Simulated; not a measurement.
# BaLiF3 (Pm-3m): the host for defect calculations

Aim: the runs on the perfect crystal BaLiF3 (Pm-3m) that a defect calculation needs first.

Calculated with an electronic-structure code; plane-wave PAW DFT, PBEsol; relaxation of the defect-free supercell from random displacements, a test of the host's stability.

**1. The starting structure**

The cell holds 80 atoms: 16 Ba, 16 Li and 48 F. Its edges and angles: a = 11.197 Å, b = 11.197 Å, c = 11.197 Å, α = 60.0°, β = 60.0°, γ = 60.0°.

**2. Defect free supercell relaxed from displaced atoms**

The input displaces the atoms at random before the relaxation, so that it can leave a symmetric saddle if there is one.

pristine.rattled/input.yaml reads:

```yaml
crystal:
  lattice:
    - [0.0, 7.9172208869, 7.9172208869]
    - [7.9172208869, 0.0, 7.9172208869]
    - [7.9172208869, 7.9172208869, 0.0]
  atoms:
    - { symbol: Ba, position: [0.0, 0.0, 0.0] }
    - { symbol: Ba, position: [0.25, 0.25, 0.25] }
    - { symbol: Li, position: [0.125, 0.125, 0.125] }
    - { symbol: Li, position: [0.375, 0.375, 0.375] }
    - { symbol: F, position: [0.0, 0.25, 0.25] }
    - { symbol: F, position: [0.25, 0.0, 0.0] }
    - { symbol: F, position: [0.0, 0.0, 0.25] }
    - { symbol: F, position: [0.25, 0.25, 0.0] }
    - { symbol: F, position: [0.0, 0.25, 0.0] }
    - { symbol: F, position: [0.25, 0.0, 0.25] }
    - { symbol: Ba, position: [0.0, 0.0, 0.5] }
    - { symbol: Ba, position: [0.25, 0.25, 0.75] }
    - { symbol: Li, position: [0.125, 0.125, 0.625] }
    - { symbol: Li, position: [0.375, 0.375, 0.875] }
    - { symbol: F, position: [0.0, 0.25, 0.75] }
    - { symbol: F, position: [0.25, 0.0, 0.5] }
    - { symbol: F, position: [0.0, 0.0, 0.75] }
    - { symbol: F, position: [0.25, 0.25, 0.5] }
    - { symbol: F, position: [0.0, 0.25, 0.5] }
    - { symbol: F, position: [0.25, 0.0, 0.75] }
    - { symbol: Ba, position: [0.0, 0.5, 0.0] }
    - { symbol: Ba, position: [0.25, 0.75, 0.25] }
    - { symbol: Li, position: [0.125, 0.625, 0.125] }
    - { symbol: Li, position: [0.375, 0.875, 0.375] }
    - { symbol: F, position: [0.0, 0.75, 0.25] }
    - { symbol: F, position: [0.25, 0.5, 0.0] }
    - { symbol: F, position: [0.0, 0.5, 0.25] }
    - { symbol: F, position: [0.25, 0.75, 0.0] }
    - { symbol: F, position: [0.0, 0.75, 0.0] }
    - { symbol: F, position: [0.25, 0.5, 0.25] }
    - { symbol: Ba, position: [0.0, 0.5, 0.5] }
    - { symbol: Ba, position: [0.25, 0.75, 0.75] }
    - { symbol: Li, position: [0.125, 0.625, 0.625] }
    - { symbol: Li, position: [0.375, 0.875, 0.875] }
    - { symbol: F, position: [0.0, 0.75, 0.75] }
    - { symbol: F, position: [0.25, 0.5, 0.5] }
    - { symbol: F, position: [0.0, 0.5, 0.75] }
    - { symbol: F, position: [0.25, 0.75, 0.5] }
    - { symbol: F, position: [0.0, 0.75, 0.5] }
    - { symbol: F, position: [0.25, 0.5, 0.75] }
    - { symbol: Ba, position: [0.5, 0.0, 0.0] }
    - { symbol: Ba, position: [0.75, 0.25, 0.25] }
    - { symbol: Li, position: [0.625, 0.125, 0.125] }
    - { symbol: Li, position: [0.875, 0.375, 0.375] }
    - { symbol: F, position: [0.5, 0.25, 0.25] }
    - { symbol: F, position: [0.75, 0.0, 0.0] }
    - { symbol: F, position: [0.5, 0.0, 0.25] }
    - { symbol: F, position: [0.75, 0.25, 0.0] }
    - { symbol: F, position: [0.5, 0.25, 0.0] }
    - { symbol: F, position: [0.75, 0.0, 0.25] }
    - { symbol: Ba, position: [0.5, 0.0, 0.5] }
    - { symbol: Ba, position: [0.75, 0.25, 0.75] }
    - { symbol: Li, position: [0.625, 0.125, 0.625] }
    - { symbol: Li, position: [0.875, 0.375, 0.875] }
    - { symbol: F, position: [0.5, 0.25, 0.75] }
    - { symbol: F, position: [0.75, 0.0, 0.5] }
    - { symbol: F, position: [0.5, 0.0, 0.75] }
    - { symbol: F, position: [0.75, 0.25, 0.5] }
    - { symbol: F, position: [0.5, 0.25, 0.5] }
    - { symbol: F, position: [0.75, 0.0, 0.75] }
    - { symbol: Ba, position: [0.5, 0.5, 0.0] }
    - { symbol: Ba, position: [0.75, 0.75, 0.25] }
    - { symbol: Li, position: [0.625, 0.625, 0.125] }
    - { symbol: Li, position: [0.875, 0.875, 0.375] }
    - { symbol: F, position: [0.5, 0.75, 0.25] }
    - { symbol: F, position: [0.75, 0.5, 0.0] }
    - { symbol: F, position: [0.5, 0.5, 0.25] }
    - { symbol: F, position: [0.75, 0.75, 0.0] }
    - { symbol: F, position: [0.5, 0.75, 0.0] }
    - { symbol: F, position: [0.75, 0.5, 0.25] }
    - { symbol: Ba, position: [0.5, 0.5, 0.5] }
    - { symbol: Ba, position: [0.75, 0.75, 0.75] }
    - { symbol: Li, position: [0.625, 0.625, 0.625] }
    - { symbol: Li, position: [0.875, 0.875, 0.875] }
    - { symbol: F, position: [0.5, 0.75, 0.75] }
    - { symbol: F, position: [0.75, 0.5, 0.5] }
    - { symbol: F, position: [0.5, 0.5, 0.75] }
    - { symbol: F, position: [0.75, 0.75, 0.5] }
    - { symbol: F, position: [0.5, 0.75, 0.5] }
    - { symbol: F, position: [0.75, 0.5, 0.75] }
basis:
  ecutwfc: 420
  xc_grid: 2
hamiltonian:
  xc: pbesol
kpoints:
  mp_grid: { grid: [1, 1, 1], shift: [0.25, 0.25, 0.25] }
scf:
  occupations: { method: fermi_dirac, width: 0.01 }
  max_iter: 80
output:
  forces: true
relax:
  f_tol: 0.01
  max_steps: 120
  random_displacement: { amplitude: 0.08, seed: 5380 }
checkpoint:
  write: "../pristine.rattled.run"
  compress: false
  write_wavefunctions: false
  write_every: 100000
```

Run with:

```console
dft run input.yaml --threads 4 --pin off --max-ram 7536MiB --backend cpu --events-out ev --progress --plain --runs-dir out
```

Numbers of over 12 decimals in the logs are rounded to 6 here.

Log:

```text
[... repeated set-up lines and file paths are left out, and long positions are rounded to six places ...]
Engine: dft, aarch64-unknown-linux-gnu
Pseudopotentials: kind: paw
Pseudopotential: Ba, paw, valence charge 10, recommended cutoff 420 eV (normal), Ba.paw
Pseudopotential: Li, paw, valence charge 3, recommended cutoff 420 eV (normal), Li.paw
Pseudopotential: F, paw, valence charge 7, recommended cutoff 420 eV (normal), F.paw
Functional definition: PBEsol
  exchange = pbesol_x
  correlation = pbesol_c
Crystal: 80 atoms, lattice volume = 992.541 Å³
Basis set: ecut = 420 eV, 19579 PW (Γ), exchange–correlation on 150×150×150 points (8 copies of the dense FFT grid, shifted against one another)
Bands: 352, of which v1, the nominal top of the filled ones, is band 272 counted from 1 (271 counted from 0)
Symmetry: 1 space group operations
k-points: 1
Non-local potential: Ba, projectors of the file, l = 0: 3, l = 1: 2, l = 2: 2, l = 3: 2
Non-local potential: Li, projectors of the file, l = 0: 3, l = 1: 2, l = 2: 1
Non-local potential: F, projectors of the file, l = 0: 2, l = 1: 2, l = 2: 1
PAW form: soft (Blöchl's): semilocal exchange-correlation on the pseudo side does not see the compensation charge
PAW frozen core: Ba, regenerated for the run's functional, and the local potential with it (the file was generated under x = pbe(κ = 0.804, μ = 0.219515), c = pbe(β = 0.066725))
PAW frozen core: F, regenerated for the run's functional, and the local potential with it (the file was generated under x = pbe(κ = 0.804, μ = 0.219515), c = pbe(β = 0.066725))
PAW one-centre angular grid: Ba, 194 points (default); XC on 64 Gauss nodes
PAW one-centre angular grid: Li, 110 points (default); XC on 64 Gauss nodes
PAW one-centre angular grid: F, 110 points (default); XC on 64 Gauss nodes
Initial density: superposition of atomic densities (neutral atoms: chi_scale 0, normalization atom), corrected by the library's trained network
Initial wavefunctions: pseudopotential atomic-orbital guess
Functional: x = pbesol(κ = 0.804, μ = 0.123457), c = pbesol(β = 0.046)
SCF iter   1: F=—  HF=-135617.596944 eV  |F-HF|=—  |Δ(HF+E_count)|=         —  Δρ=1.47e-2  dr2=1.36e0  ethr=1.77e-3  ⟨swp⟩=6.0  Hψ=1510  notcnv=0  defer=60
preconditioner: auto → Resta (q_TF=auto, 2.468 Å⁻¹)  ε∞=3.5  [insulator: Δε(μ)=6.474 eV  Ē_g=16.761 eV  σ=0.010 eV  W_gap=1.00  n_scr=258 (ndim 8)  ℏωp=26.7 eV  f_vac=0.000  D(μ)=0.00/eV (n_scr^D=0)  ε∞_Penn≈3.5]
SCF iter   2: F=—  HF=-135617.197304 eV  |F-HF|=—  |Δ(HF+E_count)|=   4.00e-1  Δρ=2.77e-3  dr2=2.71e-2  ethr=2.49e-4  ⟨swp⟩=2.0  Hψ=635  notcnv=0  defer=75
SCF iter   3: F=—  HF=-135617.192520 eV  |F-HF|=—  |Δ(HF+E_count)|=   4.78e-3  Δρ=9.76e-4  dr2=5.95e-3  ethr=4.98e-6  ⟨swp⟩=2.0  Hψ=505  notcnv=0  defer=75
SCF iter   4: F=—  HF=-135617.193627 eV  |F-HF|=—  |Δ(HF+E_count)|=   1.11e-3  Δρ=1.94e-4  dr2=2.54e-4  ethr=1.09e-6  ⟨swp⟩=2.0  Hψ=554  notcnv=0  defer=75
SCF iter   5: F=—  HF=-135617.194920 eV  |F-HF|=—  |Δ(HF+E_count)|=   1.29e-3  Δρ=9.94e-5  dr2=5.58e-5  ethr=4.67e-8  ⟨swp⟩=2.0  Hψ=549  notcnv=0  defer=75
SCF iter   6: F=-135617.194912 eV  HF=-135617.194910 eV  |F-HF|=2.10e-6  |Δ(HF+E_count)|=   9.77e-6  Δρ=1.50e-5  dr2=1.08e-6  ethr=4.60e-10  ⟨swp⟩=3.0  Hψ=1174  notcnv=0
SCF 1 converged in 6 iterations: F = -135617.194912 eV  dr2 = 1.08e-6
  greatest PAW one-centre occupation: 1.000 electrons in one spin orbital (limit 2), on the Li atom at site 32 (counted from 0), in its partial waves of l = 0
relax step   1: F+E_penalty+E_count = -135617.19491193 eV  Δ(F+E_penalty+E_count) = +0.000e0 eV  max|allowed force component| = 6.350e-1 eV/Å  Δτ_max = 0.0000 Å  (6 SCF iters, dr2 threshold 2.50e-6 eV, accepted)
[... the SCF cycles and remarks between the steps are left out from here to the last step ...]
relax step   2: F+E_penalty+E_count = -135617.46510165 eV  Δ(F+E_penalty+E_count) = -2.702e-1 eV  max|allowed force component| = 9.937e-1 eV/Å  Δτ_max = 0.1970 Å  (7 SCF iters, dr2 threshold 2.52e-5 eV, accepted)
relax step   3: F+E_penalty+E_count = -135618.28440970 eV  Δ(F+E_penalty+E_count) = -8.193e-1 eV  max|allowed force component| = 1.887e-2 eV/Å  Δτ_max = 0.1251 Å  (6 SCF iters, dr2 threshold 6.17e-5 eV, accepted)
relax step   4: F+E_penalty+E_count = -135618.28442733 eV  Δ(F+E_penalty+E_count) = -1.763e-5 eV  max|allowed force component| = 1.866e-2 eV/Å  Δτ_max = 0.0000 Å  (4 SCF iters, accepted)
SCF iter   1: F=—  HF=-135618.284534 eV  |F-HF|=—  |Δ(HF+E_count)|=         —  Δρ=6.68e-4  dr2=1.76e-3  ethr=1.27e-5  ⟨swp⟩=3.0  Hψ=570  notcnv=0  defer=73
SCF iter   2: F=—  HF=-135618.284278 eV  |F-HF|=—  |Δ(HF+E_count)|=   2.56e-4  Δρ=3.36e-4  dr2=4.23e-4  ethr=3.23e-7  ⟨swp⟩=2.0  Hψ=549  notcnv=0  defer=73
SCF iter   3: F=—  HF=-135618.284289 eV  |F-HF|=—  |Δ(HF+E_count)|=   1.07e-5  Δρ=5.32e-5  dr2=1.64e-5  ethr=7.77e-8  ⟨swp⟩=2.0  Hψ=471  notcnv=0  defer=73
SCF iter   4: F=—  HF=-135618.285433 eV  |F-HF|=—  |Δ(HF+E_count)|=   1.14e-3  Δρ=2.62e-5  dr2=4.12e-6  ethr=3.01e-9  ⟨swp⟩=2.0  Hψ=551  notcnv=0  defer=73
SCF iter   5: F=—  HF=-135618.285433 eV  |F-HF|=—  |Δ(HF+E_count)|=   2.16e-7  Δρ=1.09e-5  dr2=7.47e-7  ethr=7.57e-10  ⟨swp⟩=2.0  Hψ=384  notcnv=0  defer=73
SCF iter   6: F=-135618.285433 eV  HF=-135618.285433 eV  |F-HF|=2.01e-8  |Δ(HF+E_count)|=   7.04e-9  Δρ=2.69e-6  dr2=4.38e-8  ethr=1.84e-11  ⟨swp⟩=3.0  Hψ=1131  notcnv=0
SCF 5 converged in 6 iterations: F = -135618.285433 eV  dr2 = 4.38e-8
relax step   5: F+E_penalty+E_count = -135618.28543269 eV  Δ(F+E_penalty+E_count) = -1.005e-3 eV  max|allowed force component| = 1.022e-3 eV/Å  Δτ_max = 0.0091 Å  (6 SCF iters, accepted)
SCF converged after 6 iterations
Free energy (F): -135618.285433 eV
Harris-Foulkes:  -135618.285433 eV  (|F-HF|=2.01e-8)
Internal energy: -135618.285433 eV  (E = F + TS)
E sigma→0 (E₀):  -135618.285433 eV
Fermi energy:    8.449411 eV
--- Per-component energies (eV) ---
  E_band       = -2264.016901
  E_kinetic    = 13015.106484
  E_local      = -30173.375593  (includes V_loc(G=0)·N_el)
  E_nonlocal   = 3944.220360
  E_hartree    = 11109.771387
  E_xc         = -6670.174075
  E_vxc        = -7332.082949  (∫ρ·V_xc dr)
  E_paw        = -91855.967603  (= ΣΔE_a)
  E_vpaw       = -3937.534117  (= ΣTr[D̂ρ^β])
  E_aug_tail   = 0.098691  (compensation charges beyond the density's cutoff)
  E_ewald      = -34992.425260
  E_core_change = 4.460177  (= ΣΔE_core)
  E_smearing   = -0.000000  (= −TS)
  E_closure    = -0.000000  (closes the sum)
  Σ components = -135618.285433   (vs F -135618.285433, Δ=0.00e0)
--- Forces (eV/Å), atoms counted from 1 ---
  atom   1  Ba     0.00012360    -0.00008137    -0.00024121
[...]
atom   9  F     -0.00060730    -0.00011118    -0.00032285
  atom  10  F      0.00036914    -0.00006700     0.00018488
  atom  11  Ba     0.00002746     0.00002380    -0.00001353
  atom  12  Ba     0.00011002    -0.00025331    -0.00049066
  atom  13  Li    -0.00000813    -0.00012886    -0.00006049
  atom  14  Li    -0.00007967    -0.00042509     0.00010027
  atom  15  F      0.00003526    -0.00052473    -0.00030072
  atom  16  F      0.00003395     0.00041087     0.00037052
  atom  17  F     -0.00002596    -0.00012697     0.00011402
  atom  18  F      0.00045601     0.00002862    -0.00000166
  atom  19  F     -0.00054914    -0.00012311    -0.00005966
  atom  20  F      0.00047693    -0.00000490     0.00009378
  atom  21  Ba    -0.00001581     0.00000510     0.00042336
  atom  22  Ba    -0.00002073     0.00014731    -0.00005890
  atom  23  Li     0.00001995    -0.00021685     0.00055861
  atom  24  Li     0.00018732    -0.00012522     0.00024591
  atom  25  F     -0.00000536     0.00006505     0.00079667
  atom  26  F      0.00002336    -0.00014327    -0.00063719
  atom  27  F      0.00059867     0.00000180     0.00003026
  atom  28  F     -0.00074704     0.00008321     0.00002575
  atom  29  F      0.00027160     0.00006107     0.00003833
  atom  30  F     -0.00008973    -0.00001322     0.00018027
  atom  31  Ba    -0.00020118    -0.00009692     0.00019766
  atom  32  Ba     0.00008376    -0.00014639    -0.00010896
  atom  33  Li    -0.00042570     0.00000228     0.00003900
  atom  34  Li    -0.00045078     0.00032951     0.00000204
  atom  35  F      0.00000197     0.00026808    -0.00003362
  atom  36  F     -0.00001418    -0.00005668     0.00029437
  atom  37  F     -0.00028673    -0.00020013    -0.00004209
  atom  38  F      0.00005377    -0.00000250    -0.00000100
  atom  39  F     -0.00020710    -0.00001662     0.00001145
  atom  40  F      0.00005542    -0.00000493    -0.00025120
[...]
atom  69  F     -0.00047708    -0.00015204    -0.00029967
  atom  70  F      0.00004297    -0.00002556    -0.00017386
  atom  71  Ba    -0.00026251    -0.00033069     0.00027763
  atom  72  Ba     0.00013669     0.00010251    -0.00002282
  atom  73  Li     0.00026890    -0.00006170    -0.00024560
  atom  74  Li    -0.00009633     0.00017254     0.00004563
  atom  75  F     -0.00006011    -0.00069835     0.00070555
  atom  76  F     -0.00004016    -0.00011257    -0.00063054
  atom  77  F      0.00067178     0.00015962    -0.00008795
  atom  78  F     -0.00089576    -0.00000366    -0.00007385
  atom  79  F     -0.00046245    -0.00001298     0.00010504
  atom  80  F      0.00032315    -0.00007735    -0.00026914
  max |Σ_I F_I| component: 1.58e-4 eV/Å
--- Relaxed structure (5 steps of the walk, 5 accepted, 0 SCFs on fresh bases) ---
  F+E_penalty+E_count = -135618.28543269 eV   max|allowed force component| = 1.022e-3 eV/Å
  atoms:
    - { symbol: Ba, position: [4.048785096343361e-5, 0.000337, -0.000931] }
    - { symbol: Ba, position: [0.250041, 0.250335, 0.249072] }
    - { symbol: Li, position: [0.125032, 0.125338, 0.124056] }
    - { symbol: Li, position: [0.375033, 0.375352, 0.374043] }
    - { symbol: F, position: [-6.953271182080778e-6, 0.250203, 0.249211] }
    - { symbol: F, position: [0.250067, 0.000482, -0.001079] }
    - { symbol: F, position: [0.000119, 0.000252, 0.248954] }
    - { symbol: F, position: [0.249977, 0.250406, -0.000847] }
    - { symbol: F, position: [-2.1353307492477658e-6, 0.250412, -0.000879] }
    - { symbol: F, position: [0.250069, 0.000273, 0.249030] }
    - { symbol: Ba, position: [3.614154368932859e-5, 0.000342, 0.499070] }
    - { symbol: Ba, position: [0.250053, 0.250347, 0.749060] }
    - { symbol: Li, position: [0.125045, 0.125333, 0.624074] }
    - { symbol: Li, position: [0.375048, 0.375330, 0.874080] }
    - { symbol: F, position: [9.319141091793104e-5, 0.250268, 0.749146] }
    - { symbol: F, position: [0.249993, 0.000398, 0.499006] }
    - { symbol: F, position: [4.5652943037600215e-5, 0.000325, 0.749054] }
    - { symbol: F, position: [0.250038, 0.250335, 0.499084] }
    - { symbol: F, position: [-6.231493099334573e-6, 0.250400, 0.499128] }
    - { symbol: F, position: [0.250085, 0.000267, 0.749023] }
    - { symbol: Ba, position: [2.61958392790973e-5, 0.500337, -0.000914] }
    - { symbol: Ba, position: [0.250020, 0.750341, 0.249080] }
    - { symbol: Li, position: [0.125017, 0.625320, 0.124101] }
    - { symbol: Li, position: [0.375025, 0.875322, 0.374084] }
    - { symbol: F, position: [-8.238023760642754e-5, 0.750232, 0.249195] }
    - { symbol: F, position: [0.250129, 0.500423, -0.001012] }
    - { symbol: F, position: [0.000118, 0.500247, 0.248980] }
    - { symbol: F, position: [0.249933, 0.750427, -0.000809] }
    - { symbol: F, position: [3.31476076628201e-5, 0.750344, -0.000922] }
    - { symbol: F, position: [0.250014, 0.500330, 0.249088] }
    - { symbol: Ba, position: [3.16117551323325e-5, 0.500338, 0.499092] }
    - { symbol: Ba, position: [0.250034, 0.750332, 0.749085] }
    - { symbol: Li, position: [0.125018, 0.625352, 0.624093] }
    - { symbol: Li, position: [0.375018, 0.875353, 0.874078] }
    - { symbol: F, position: [6.825611453042946e-6, 0.750322, 0.749105] }
    - { symbol: F, position: [0.250038, 0.500356, 0.499061] }
    - { symbol: F, position: [4.776450706928115e-5, 0.500333, 0.749072] }
    - { symbol: F, position: [0.250009, 0.750350, 0.499109] }
    - { symbol: F, position: [1.8417138711646075e-5, 0.750360, 0.499086] }
    - { symbol: F, position: [0.250042, 0.500338, 0.749074] }
    - { symbol: Ba, position: [0.500029, 0.000342, -0.000926] }
    - { symbol: Ba, position: [0.750038, 0.250339, 0.249077] }
    - { symbol: Li, position: [0.625042, 0.125350, 0.124057] }
    - { symbol: Li, position: [0.875035, 0.375358, 0.374079] }
    - { symbol: F, position: [0.499994, 0.250330, 0.249068] }
    - { symbol: F, position: [0.750043, 0.000376, -0.000963] }
    - { symbol: F, position: [0.500047, 0.000313, 0.249045] }
    - { symbol: F, position: [0.750043, 0.250345, -0.000898] }
    - { symbol: F, position: [0.500053, 0.250351, -0.000950] }
    - { symbol: F, position: [0.750015, 0.000338, 0.249078] }
    - { symbol: Ba, position: [0.500027, 0.000342, 0.499071] }
    - { symbol: Ba, position: [0.750051, 0.250337, 0.749065] }
    - { symbol: Li, position: [0.625045, 0.125342, 0.624057] }
    - { symbol: Li, position: [0.875047, 0.375333, 0.874096] }
    - { symbol: F, position: [0.499948, 0.250260, 0.749138] }
    - { symbol: F, position: [0.750134, 0.000462, 0.498957] }
    - { symbol: F, position: [0.500112, 0.000266, 0.748960] }
    - { symbol: F, position: [0.749958, 0.250431, 0.499181] }
    - { symbol: F, position: [0.500042, 0.250349, 0.499049] }
    - { symbol: F, position: [0.750028, 0.000324, 0.749072] }
    - { symbol: Ba, position: [0.500038, 0.500344, -0.000931] }
    - { symbol: Ba, position: [0.750018, 0.750346, 0.249079] }
    - { symbol: Li, position: [0.625012, 0.625341, 0.124099] }
    - { symbol: Li, position: [0.875012, 0.875341, 0.374079] }
    - { symbol: F, position: [0.500042, 0.750259, 0.249163] }
    - { symbol: F, position: [0.750001, 0.500406, -0.000971] }
    - { symbol: F, position: [0.500039, 0.500324, 0.249038] }
    - { symbol: F, position: [0.750011, 0.750358, -0.000878] }
    - { symbol: F, position: [0.499988, 0.750415, -0.000878] }
    - { symbol: F, position: [0.750060, 0.500298, 0.249056] }
    - { symbol: Ba, position: [0.500027, 0.500335, 0.499092] }
    - { symbol: Ba, position: [0.750028, 0.750345, 0.749081] }
    - { symbol: Li, position: [0.625045, 0.625340, 0.624077] }
    - { symbol: Li, position: [0.875025, 0.875343, 0.874078] }
    - { symbol: F, position: [0.499991, 0.750179, 0.749246] }
    - { symbol: F, position: [0.750096, 0.500483, 0.498948] }
    - { symbol: F, position: [0.500133, 0.500250, 0.748972] }
    - { symbol: F, position: [0.749921, 0.750452, 0.499194] }
    - { symbol: F, position: [0.499983, 0.750390, 0.499132] }
    - { symbol: F, position: [0.750096, 0.500286, 0.749036] }
```

Wall time 3 min (4 threads of Arm Neoverse N1, shared host); peak memory 2 GiB.

The steps of the relaxation:

| step | energy less that of the first step (eV) | largest force component (eV/Å) |
| --- | --- | --- |
| 1 | 0.0000 | 0.6350 |
| 2 | -0.2702 | 0.9937 |
| 3 | -1.0895 | 0.0189 |
| 4 | -1.0895 | 0.0187 |
| 5 | -1.0905 | 0.0010 |

The relaxation ends 14 meV an atom lower than the displaced start, with a largest force component of 0.0010 eV/Å.

**3. Outcome**

| Property | Result |
| --- | --- |
| symmetric supercell less the displaced and relaxed one | 0.000 eV |

What this shows: The energy fell by 1.091 eV from the randomly displaced start; the atoms end within 0.005 Å of the sites as typed, once the mean shift is taken out. The displaced cell ends within 0.01 eV of the symmetric one, so no lower structure shows in this supercell. All at zero temperature.

[Logs are printed without paths, hosts, clocks, repeated set-up lines and the standing remarks that a program may print on its own settings, such as how far it seeks lower states.]

[Hosts, paths, dates, database ids (printed as entryN), source tags and the programs' standing remarks are cut or masked in the printed files.]

[Runs of the host that timed out are not shown.]

[For some hosts the program warned that the k-mesh of the response run may be too coarse for force constants and the static dielectric constant; such warnings are not always shown.]
